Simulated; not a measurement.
## SiO2 (P3_121): Si_i (8-fold void), q = 0

How does the lattice of SiO2 (P3_121) respond to Si_i (8-fold void) at charge 0, and which states lie at the filling edge? The model is a cell of 72 host atoms with 1 Si put in.

Program: an electronic-structure code. Level of theory: plane-wave PAW DFT, r2SCAN, HSE06 and PBE0 form with 0.4 exact exchange; relaxation and single points of a defect supercell. Results are calculated unless marked as measured.

**1. The structure**

The cell holds 73 atoms: 25 Si and 48 O. Its edges and angles: a = 9.842 Å, b = 9.842 Å, c = 10.833 Å, α = 90.0°, β = 90.0°, γ = 120.0°. It derives from SiO2 (space group P3_121). Nearest the centre at fractional (1.000, 0.173, 0.083): Si73 at 0.00 Å, O54 at 2.26 Å, O6 at 2.26 Å, O59 at 2.27 Å, O7 at 2.27 Å, O13 at 2.39 Å, O44 at 2.39 Å, Si1 at 2.47 Å.

Coordinates:

```xyz
73
Lattice="9.8422 0.0000 0.0000 -4.9211 8.5236 0.0000 0.0000 0.0000 10.8331" Properties=species:S:1:pos:R:3 pbc="T T T"
Si    1.3066    2.2631    0.0000
Si   -1.1539    1.9987    3.6110
Si    2.3079    0.0000    1.8055
O     0.3072    1.7610    4.2497
O     0.7818    3.6474    0.6387
O    -1.0891    3.1152    2.4442
O     1.3715    1.1466    1.1668
O     3.2424    0.6144    2.9723
O     2.7678    2.5008    4.7778
Si    1.3066    2.2631    5.4165
Si   -1.1539    1.9987    9.0276
Si    2.3079    0.0000    7.2220
O     0.3072    1.7610    9.6663
O     0.7818    3.6474    6.0552
O    -1.0891    3.1152    7.8608
O     1.3715    1.1466    6.5833
O     3.2424    0.6144    8.3889
O     2.7678    2.5008   10.1944
Si   -1.1539    6.5249    0.0000
Si   -3.6145    6.2605    3.6110
Si   -0.1527    4.2618    1.8055
O    -2.1533    6.0228    4.2497
O    -1.6787    7.9092    0.6387
O    -3.5496    7.3770    2.4442
O    -1.0891    5.4084    1.1668
O     0.7818    4.8762    2.9723
O     0.3072    6.7626    4.7778
Si   -1.1539    6.5249    5.4165
Si   -3.6145    6.2605    9.0276
Si   -0.1527    4.2618    7.2220
O    -2.1533    6.0228    9.6663
O    -1.6787    7.9092    6.0552
O    -3.5496    7.3770    7.8608
O    -1.0891    5.4084    6.5833
O     0.7818    4.8762    8.3889
O     0.3072    6.7626   10.1944
Si    6.2277    2.2631    0.0000
Si    3.7672    1.9987    3.6110
Si    7.2290    0.0000    1.8055
O     5.2283    1.7610    4.2497
O     5.7029    3.6474    0.6387
O     3.8320    3.1152    2.4442
O     6.2926    1.1466    1.1668
O     8.1635    0.6144    2.9723
O     7.6889    2.5008    4.7778
Si    6.2277    2.2631    5.4165
Si    3.7672    1.9987    9.0276
Si    7.2290    0.0000    7.2220
O     5.2283    1.7610    9.6663
O     5.7029    3.6474    6.0552
O     3.8320    3.1152    7.8608
O     6.2926    1.1466    6.5833
O     8.1635    0.6144    8.3889
O     7.6889    2.5008   10.1944
Si    3.7672    6.5249    0.0000
Si    1.3066    6.2605    3.6110
Si    4.7684    4.2618    1.8055
O     2.7678    6.0228    4.2497
O     3.2424    7.9092    0.6387
O     1.3715    7.3770    2.4442
O     3.8320    5.4084    1.1668
O     5.7029    4.8762    2.9723
O     5.2283    6.7626    4.7778
Si    3.7672    6.5249    5.4165
Si    1.3066    6.2605    9.0276
Si    4.7684    4.2618    7.2220
O     2.7678    6.0228    9.6663
O     3.2424    7.9092    6.0552
O     1.3715    7.3770    7.8608
O     3.8320    5.4084    6.5833
O     5.7029    4.8762    8.3889
O     5.2283    6.7626   10.1944
Si    8.9886    1.4785    0.9028
```

The host's dielectric constants go in as inputs: (2.49, 2.49, 2.52) for the electrons alone, (4.64, 4.64, 4.86) with the ions, computed on the host (DFPT, PBEsol, on the r2SCAN cell), and a cell off the functional's own equilibrium shifts the ionic part.

The cell's shortest repeat is 9.8 Å.

**2. Geometry, r2SCAN**

Random displacements of about 0.05 Å break the site symmetry at the start, so that the relaxation can reach a distorted minimum if there is one. Forces are taken at one point at (¼, ¼, ¼).

File q0.relax/input.yaml:

```yaml
crystal:
  lattice:
    - [4.92110207, 0.0, 0.0]
    - [-2.46055103, 4.2617994, 0.0]
    - [0.0, 0.0, 5.41653476]
  atoms:
    - { symbol: Si, position: [0.531029, 0.531029, 0.0] }
    - { symbol: Si, position: [0.0, 0.468971, 0.666667] }
    - { symbol: Si, position: [0.468971, 0.0, 0.333333] }
    - { symbol: O, position: [0.269038, 0.413213, 0.784584] }
    - { symbol: O, position: [0.586787, 0.855825, 0.117918] }
    - { symbol: O, position: [0.144175, 0.730962, 0.451251] }
    - { symbol: O, position: [0.413213, 0.269038, 0.215416] }
    - { symbol: O, position: [0.730962, 0.144175, 0.548749] }
    - { symbol: O, position: [0.855825, 0.586787, 0.882082] }
  supercell: [2, 2, 2]
  defects:
    - { interstitial: { symbol: Si, position: [1.0, 0.173454, 0.083333] } }
basis:
  ecutwfc: 500
  xc_grid: 2
hamiltonian:
  xc: r2scan
  pseudopotentials: { kind: paw, paw: { folder: soft_1 } }
kpoints:
  mp_grid: { grid: [1, 1, 1], shift: [0.25, 0.25, 0.25] }
scf:
  occupations: { method: fixed }
  max_iter: 60
output:
  forces: true
  charged_corrections:
    epsilon: [2.49, 2.49, 2.52]
    static_epsilon: [4.64, 4.64, 4.86]
    defect_position: [1.0, 0.173476, 0.083333]
relax:
  f_tol: 0.02
  max_steps: 60
  random_displacement: { amplitude: 0.05, seed: 8025 }
checkpoint:
  write: "../q0.relax.run"
  compress: false
  write_wavefunctions: true
  write_every: 100000
```

The run is started by

```sh
$ dft run input.yaml --threads 8 --pin off --max-ram 18841MiB --backend cpu --events-out ev --progress --plain --runs-dir out
```

Numbers of over 12 decimals in the logs are rounded to 6 here.

The log of the run:

```text
[... repeated set-up lines and file paths are left out, and long positions are rounded to six places ...]
Engine: dft, aarch64-unknown-linux-gnu
Pseudopotentials: kind: paw
Pseudopotential: Si, paw, valence charge 4, recommended cutoff 500 eV (meta_gga), soft_1/Si.paw
Pseudopotential: O, paw, valence charge 6, recommended cutoff 500 eV (meta_gga), soft_1/O.paw
Functional definition: r2SCAN
  parameter k0 = 0.174
  parameter k1 = 0.065
  parameter a1 = 4.9479
  exchange = r2scan_x(k0 = k0, k1 = k1, a1 = a1)
  correlation = r2scan_c
Crystal: 73 atoms, lattice volume = 908.797 Å³
Basis set: ecut = 500 eV, 23025 PW (Γ), exchange–correlation on 144×144×160 points (8 copies of the dense FFT grid, shifted against one another)
Bands: 267, of which v1, the nominal top of the filled ones, is band 194 counted from 1 (193 counted from 0)
Symmetry: 1 space group operations
k-points: 1
Non-local potential: Si, projectors of the file, l = 0: 2, l = 1: 2, l = 2: 1
Non-local potential: O, projectors of the file, l = 0: 2, l = 1: 2, l = 2: 1
PAW form: soft (Blöchl's): semilocal exchange-correlation on the pseudo side does not see the compensation charge
PAW frozen core: Si, regenerated for the run's functional (the file was generated under x = pbe(κ = 0.804, μ = 0.219515), c = pbe(β = 0.066725))
PAW frozen core: O, regenerated for the run's functional (the file was generated under x = pbe(κ = 0.804, μ = 0.219515), c = pbe(β = 0.066725))
PAW one-centre angular grid: Si, 302 points (default); XC on 160 Gauss nodes
PAW one-centre angular grid: O, 302 points (default); XC on 160 Gauss nodes
Initial density: superposition of atomic densities (chi_scale 0.1, normalization cell, long waves kept (reshape's long-wave potential 0.30 eV rms))
Initial wavefunctions: pseudopotential atomic-orbital guess
Functional: x = r2scan, c = r2scan; τ floored in thin density (d = 2e-4 eV/Å³)
SCF iter   1: F=—  HF=-43377.692938 eV  |F-HF|=—  |Δ(HF+E_count)|=         —  Δρ=1.30e-1  dr2=1.44e2  dr2_τ=1.65e1  ethr=3.10e-3  ⟨swp⟩=5.0  Hψ=874  notcnv=0  defer=71
preconditioner: auto → Resta (q_TF=auto, 2.367 Å⁻¹)  ε∞=2.9  [insulator: Δε(μ)=1.276 eV  Ē_g=15.138 eV  n_scr=212 (ndim 8)  ℏωp=21.0 eV  f_vac=0.004  ε∞_Penn≈2.9]
SCF iter   2: F=—  HF=-43344.531854 eV  |F-HF|=—  |Δ(HF+E_count)|=    3.32e1  Δρ=4.43e-2  dr2=1.09e1  dr2_τ=2.75e0  ethr=3.10e-3  ⟨swp⟩=4.0  Hψ=624  notcnv=0  defer=71
SCF iter   3: F=—  HF=-43347.216285 eV  |F-HF|=—  |Δ(HF+E_count)|=    2.68e0  Δρ=2.13e-2  dr2=2.43e0  dr2_τ=1.65e-1  ethr=2.81e-3  ⟨swp⟩=3.0  Hψ=209  notcnv=0  defer=71
SCF iter   4: F=—  HF=-43347.651207 eV  |F-HF|=—  |Δ(HF+E_count)|=   4.35e-1  Δρ=2.65e-3  dr2=4.90e-2  dr2_τ=6.53e-3  ethr=6.27e-4  ⟨swp⟩=4.0  Hψ=477  notcnv=0  defer=71
SCF iter   5: F=—  HF=-43347.672629 eV  |F-HF|=—  |Δ(HF+E_count)|=   2.14e-2  Δρ=1.52e-3  dr2=1.84e-2  dr2_τ=1.88e-3  ethr=1.26e-5  ⟨swp⟩=3.0  Hψ=398  notcnv=0  defer=71
SCF iter   6: F=—  HF=-43347.669959 eV  |F-HF|=—  |Δ(HF+E_count)|=   2.67e-3  Δρ=4.12e-4  dr2=1.38e-3  dr2_τ=1.21e-4  ethr=4.74e-6  ⟨swp⟩=3.0  Hψ=359  notcnv=0  defer=71
SCF iter   7: F=—  HF=-43347.671613 eV  |F-HF|=—  |Δ(HF+E_count)|=   1.65e-3  Δρ=1.74e-4  dr2=4.46e-4  dr2_τ=1.68e-5  ethr=3.55e-7  ⟨swp⟩=3.0  Hψ=414  notcnv=0  defer=71
SCF iter   8: F=—  HF=-43347.671586 eV  |F-HF|=—  |Δ(HF+E_count)|=   2.76e-5  Δρ=5.55e-5  dr2=2.34e-5  dr2_τ=2.74e-6  ethr=1.15e-7  ⟨swp⟩=2.0  Hψ=365  notcnv=0  defer=71
SCF iter   9: F=-43347.671590 eV  HF=-43347.671590 eV  |F-HF|=9.18e-8  |Δ(HF+E_count)|=   4.51e-6  Δρ=1.82e-5  dr2=3.01e-6  dr2_τ=3.15e-7  ethr=2.58e-9  ⟨swp⟩=5.0  Hψ=855  notcnv=0
SCF 1 converged in 9 iterations: F = -43347.671590 eV  dr2 = 3.01e-6
  greatest PAW one-centre occupation: 0.880 electrons in one spin orbital (limit 2), on the O atom at site 43 (counted from 0), in its partial waves of l = 0
relax step   1: F+E_penalty+E_count = -43347.67159025 eV  Δ(F+E_penalty+E_count) = +0.000e0 eV  max|allowed force component| = 5.234e0 eV/Å  Δτ_max = 0.0000 Å  (9 SCF iters, dr2 threshold 1.00e-5 eV, accepted)
[... the SCF cycles and remarks between the steps are left out from here to the last step ...]
relax step   2: F+E_penalty+E_count = -43351.12001463 eV  Δ(F+E_penalty+E_count) = -3.448e0 eV  max|allowed force component| = 3.659e0 eV/Å  Δτ_max = 0.1153 Å  (6 SCF iters, dr2 threshold 1.00e-4 eV, accepted)
relax step   3: F+E_penalty+E_count = -43353.96859579 eV  Δ(F+E_penalty+E_count) = -2.849e0 eV  max|allowed force component| = 1.305e0 eV/Å  Δτ_max = 0.2000 Å  (6 SCF iters, dr2 threshold 1.00e-4 eV, accepted)
relax step   4: F+E_penalty+E_count = -43354.61881901 eV  Δ(F+E_penalty+E_count) = -6.502e-1 eV  max|allowed force component| = 1.112e0 eV/Å  Δτ_max = 0.2000 Å  (6 SCF iters, dr2 threshold 1.00e-4 eV, accepted)
relax step   5: F+E_penalty+E_count = -43354.79308298 eV  Δ(F+E_penalty+E_count) = -1.743e-1 eV  max|allowed force component| = 4.266e-1 eV/Å  Δτ_max = 0.0651 Å  (6 SCF iters, dr2 threshold 1.00e-4 eV, accepted)
relax step   6: F+E_penalty+E_count = -43354.72752396 eV  Δ(F+E_penalty+E_count) = +6.556e-2 eV  max|allowed force component| = 1.031e0 eV/Å  Δτ_max = 0.2000 Å  (7 SCF iters, dr2 threshold 2.68e-5 eV, rejected (line search))
relax step   7: F+E_penalty+E_count = -43354.89084300 eV  Δ(F+E_penalty+E_count) = -9.776e-2 eV  max|allowed force component| = 3.718e-1 eV/Å  Δτ_max = 0.1000 Å  (9 SCF iters, accepted)
relax step   8: F+E_penalty+E_count = -43354.87120197 eV  Δ(F+E_penalty+E_count) = +1.964e-2 eV  max|allowed force component| = 6.266e-1 eV/Å  Δτ_max = 0.1000 Å  (7 SCF iters, dr2 threshold 2.03e-5 eV, rejected (line search))
relax step   9: F+E_penalty+E_count = -43354.93819640 eV  Δ(F+E_penalty+E_count) = -4.735e-2 eV  max|allowed force component| = 1.320e-1 eV/Å  Δτ_max = 0.0500 Å  (8 SCF iters, accepted)
relax step  10: F+E_penalty+E_count = -43354.94355525 eV  Δ(F+E_penalty+E_count) = -5.359e-3 eV  max|allowed force component| = 8.341e-2 eV/Å  Δτ_max = 0.0500 Å  (7 SCF iters, dr2 threshold 2.20e-6 eV, accepted)
relax step  11: F+E_penalty+E_count = -43354.94556386 eV  Δ(F+E_penalty+E_count) = -2.009e-3 eV  max|allowed force component| = 9.095e-2 eV/Å  Δτ_max = 0.0175 Å  (7 SCF iters, dr2 threshold 8.78e-7 eV, accepted)
relax step  12: F+E_penalty+E_count = -43354.94690883 eV  Δ(F+E_penalty+E_count) = -1.345e-3 eV  max|allowed force component| = 6.652e-2 eV/Å  Δτ_max = 0.0179 Å  (6 SCF iters, dr2 threshold 3.30e-6 eV, accepted)
relax step  13: F+E_penalty+E_count = -43354.94767097 eV  Δ(F+E_penalty+E_count) = -7.621e-4 eV  max|allowed force component| = 5.411e-2 eV/Å  Δτ_max = 0.0096 Å  (6 SCF iters, dr2 threshold 2.37e-6 eV, accepted)
relax step  14: F+E_penalty+E_count = -43354.94799663 eV  Δ(F+E_penalty+E_count) = -3.257e-4 eV  max|allowed force component| = 1.681e-2 eV/Å  Δτ_max = 0.0124 Å  (6 SCF iters, dr2 threshold 1.57e-6 eV, accepted)
iter 1 solved again at ethr=6.54e-11 eV; its pass at ethr=3.10e-3 eV (dr2=2.54e-7 eV) is discarded
SCF iter   1: F=—  HF=-43354.947997 eV  |F-HF|=—  |Δ(HF+E_count)|=         —  Δρ=5.95e-6  dr2=2.54e-7  dr2_τ=2.15e-8  ethr=6.54e-11  ⟨swp⟩=1.0  Hψ=608  notcnv=0  defer=68
SCF iter   2: F=-43354.947997 eV  HF=-43354.947997 eV  |F-HF|=1.91e-8  |Δ(HF+E_count)|=   4.34e-8  Δρ=2.51e-6  dr2=5.03e-8  dr2_τ=2.04e-9  ethr=2.58e-11  ⟨swp⟩=3.0  Hψ=922  notcnv=0
SCF 15 converged in 2 iterations: F = -43354.947997 eV  dr2 = 5.03e-8
relax step  15: F+E_penalty+E_count = -43354.94799669 eV  Δ(F+E_penalty+E_count) = -6.400e-8 eV  max|allowed force component| = 1.680e-2 eV/Å  Δτ_max = 0.0000 Å  (2 SCF iters, accepted)
NSCF: frozen V_eff on 1 k-points
the band table was solved once a step of the walk had ended and its energy, with any forces and stress, was formed, with the checks that follow a solve (1445 applications of the Hamiltonian). They found nothing against the state; [...]
iter 1 solved again at ethr=1.30e-11 eV; its pass at ethr=3.10e-3 eV (dr2=5.02e-8 eV) is discarded
SCF iter   1: F=—  HF=-43354.947997 eV  |F-HF|=—  |Δ(HF+E_count)|=         —  Δρ=2.51e-6  dr2=5.02e-8  dr2_τ=2.04e-9  ethr=1.30e-11  ⟨swp⟩=1.0  Hψ=745  notcnv=0
SCF iter   2: F=-43354.947997 eV  HF=-43354.947997 eV  |F-HF|=1.83e-9  |Δ(HF+E_count)|=   9.10e-9  Δρ=1.16e-6  dr2=1.37e-8  dr2_τ=2.49e-10  ethr=1.29e-11  ⟨swp⟩=3.0  Hψ=625  notcnv=0
SCF 16 converged in 2 iterations: F = -43354.947997 eV  dr2 = 1.37e-8
NSCF: frozen V_eff on 1 k-points
the band table was solved once a step of the walk had ended and its energy, with any forces and stress, was formed, with the checks that follow a solve (932 applications of the Hamiltonian). They found nothing against the state; [...]
SCF converged after 2 iterations
Free energy (F): -43354.947997 eV
Harris-Foulkes:  -43354.947997 eV  (|F-HF|=1.83e-9)
Internal energy: -43354.947997 eV  (E = F + TS)
E sigma→0 (E₀):  -43354.947997 eV
Fermi energy:    5.465174 eV
--- Per-component energies (eV) ---
  E_band       = -1840.118101
  E_kinetic    = 9446.826246
  E_local      = -23259.913226  (includes V_loc(G=0)·N_el)
  E_nonlocal   = 3012.568808
  E_hartree    = 8558.202857
  E_xc         = -4777.495002
  E_vxc        = -6278.078644  (∫ρ·V_xc dr)
  E_paw        = -20920.245658  (= ΣΔE_a)
  E_vpaw       = -2268.679241  (= ΣTr[D̂ρ^β])
  E_aug_tail   = 0.013554  (compensation charges beyond the density's cutoff)
  E_vtau       = 390.738934  (kinetic-family band-sum trace: ∫τ·v_τ [+ j·A + Jᵃ·Aᵃ] dr)
  E_ewald      = -15411.461576
  E_core_change = -3.444001  (= ΣΔE_core)
  E_smearing   = -0.000000  (= −TS)
  E_closure    = 0.000000  (closes the sum)
  Σ components = -43354.947997   (vs F -43354.947997, Δ=0.00e0)
--- Forces (eV/Å), atoms counted from 1 ---
  atom   1  Si     0.01599290     0.00454547    -0.00660592
  atom   2  Si    -0.00032419     0.00292992    -0.00054259
  [... 2 atoms left out ...]
  atom   5  O     -0.00099896    -0.00222742    -0.00473548
  atom   6  O      0.00037930    -0.00327717    -0.00782812
  atom   7  O     -0.00250476    -0.00595661     0.00694826
  [... 5 atoms left out ...]
  atom  13  O     -0.00074403    -0.00167108     0.00433889
  [... 25 atoms left out ...]
  atom  39  Si     0.00276781    -0.01681876     0.00726723
  [... 4 atoms left out ...]
  atom  44  O      0.00018458    -0.00013707    -0.01282968
  [... 9 atoms left out ...]
  atom  54  O      0.00180751     0.00159832     0.01061818
  [... 4 atoms left out ...]
  atom  59  O     -0.00658370     0.01071096     0.00181374
  [... 13 atoms left out ...]
  atom  73  Si    -0.00393833     0.01641813    -0.00129865
  max |Σ_I F_I| component: 1.80e-3 eV/Å
--- Band table (eV) ---
  k-point 0: bands = ["-18.3602", "-18.2093", "-17.8395", "-17.7792", [... 259 left out ...] "15.0648", "15.1350", "15.2181", "15.2351"]
--- Relaxed structure (15 steps of the walk, 13 accepted, 0 SCFs on fresh bases) ---
  F+E_penalty+E_count = -43354.94799669 eV   max|allowed force component| = 1.680e-2 eV/Å
  atoms:
    - { symbol: Si, position: [0.253245, 0.265653, 0.003867] }
    - { symbol: Si, position: [-0.011147, 0.230683, 0.345302] }
    [... 2 atoms left out ...]
    - { symbol: O, position: [0.330327, 0.441958, 0.072051] }
    - { symbol: O, position: [0.074092, 0.347128, 0.216648] }
    - { symbol: O, position: [0.234157, 0.133030, 0.107299] }
    [... 5 atoms left out ...]
    - { symbol: O, position: [0.164258, 0.236600, 0.863049] }
    [... 25 atoms left out ...]
    - { symbol: Si, position: [0.746132, 0.011996, 0.162817] }
    [... 4 atoms left out ...]
    - { symbol: O, position: [0.835017, 0.071892, 0.303576] }
    [... 9 atoms left out ...]
    - { symbol: O, position: [0.925408, 0.272890, 0.950161] }
    [... 4 atoms left out ...]
    - { symbol: O, position: [0.765382, 0.898746, 0.059283] }
    [... 13 atoms left out ...]
    - { symbol: Si, position: [-0.000197, 0.198811, 0.083369] }
```

The job ended after 1.8 min (8 threads of Arm Neoverse V2, shared host; peak memory 2.1 GiB).

The steps of the relaxation:

| step | energy less that of the first step (eV) | largest force component (eV/Å) |
| --- | --- | --- |
| 1 | 0.0000 | 5.2344 |
| 2 | -3.4484 | 3.6592 |
| 3 | -6.2970 | 1.3053 |
| 4 | -6.9472 | 1.1119 |
| 5 | -7.1215 | 0.4266 |
| 6 | -7.0559 | 1.0311 |
| 7 | -7.2193 | 0.3718 |
| 8 | -7.1996 | 0.6266 |
| 9 | -7.2666 | 0.1320 |
| 10 | -7.2720 | 0.0834 |
| 11 | -7.2740 | 0.0910 |
| 12 | -7.2753 | 0.0665 |
| 13 | -7.2761 | 0.0541 |
| 14 | -7.2764 | 0.0168 |
| 15 | -7.2764 | 0.0168 |

Relaxation steps 6, 8 were tried and not accepted.

The atoms that moved most (Å, from the sites as typed, ahead of the random displacement, the mean shift of all atoms taken out):

| atom | dx | dy | dz | length |
| --- | --- | --- | --- | --- |
| O13 | 0.147 | 0.256 | -0.317 | 0.433 |
| O44 | -0.297 | -0.002 | 0.316 | 0.433 |
| O5 | 0.297 | 0.120 | 0.141 | 0.350 |
| O43 | -0.252 | -0.196 | -0.140 | 0.348 |
| O7 | 0.281 | -0.013 | -0.005 | 0.281 |
| O59 | -0.130 | -0.248 | 0.003 | 0.280 |
| Si73 | -0.125 | 0.216 | 0.000 | 0.250 |
| O15 | -0.187 | 0.134 | -0.024 | 0.231 |

The largest force component ends at 0.0168 eV/Å, within the tolerance of 0.02 eV/Å. The energy fell by 7.28 eV, counted from the randomly displaced start.

Neighbours of Si73 at the end:

| atom | distance (Å) |
| --- | --- |
| O6 | 1.919 |
| O54 | 1.919 |
| Si1 | 2.399 |
| Si39 | 2.401 |
| O59 | 2.702 |
| O7 | 2.702 |
| O13 | 2.802 |
| O44 | 2.803 |
| Si2 | 2.863 |

(Continued in part 2 of 3.)

[Logs are printed without paths, hosts, clocks, repeated set-up lines and the standing remarks that a program may print on its own settings, such as how far it seeks lower states.]

[Hosts, paths, dates, database ids (printed as entryN), source tags and the programs' standing remarks are cut or masked in the printed files.]

[A defect's name tells the site on which it was built; relaxed atoms can leave that site.]

[For some hosts the program warned that the k-mesh of the response run may be too coarse for force constants and the static dielectric constant; such warnings are not shown here.]
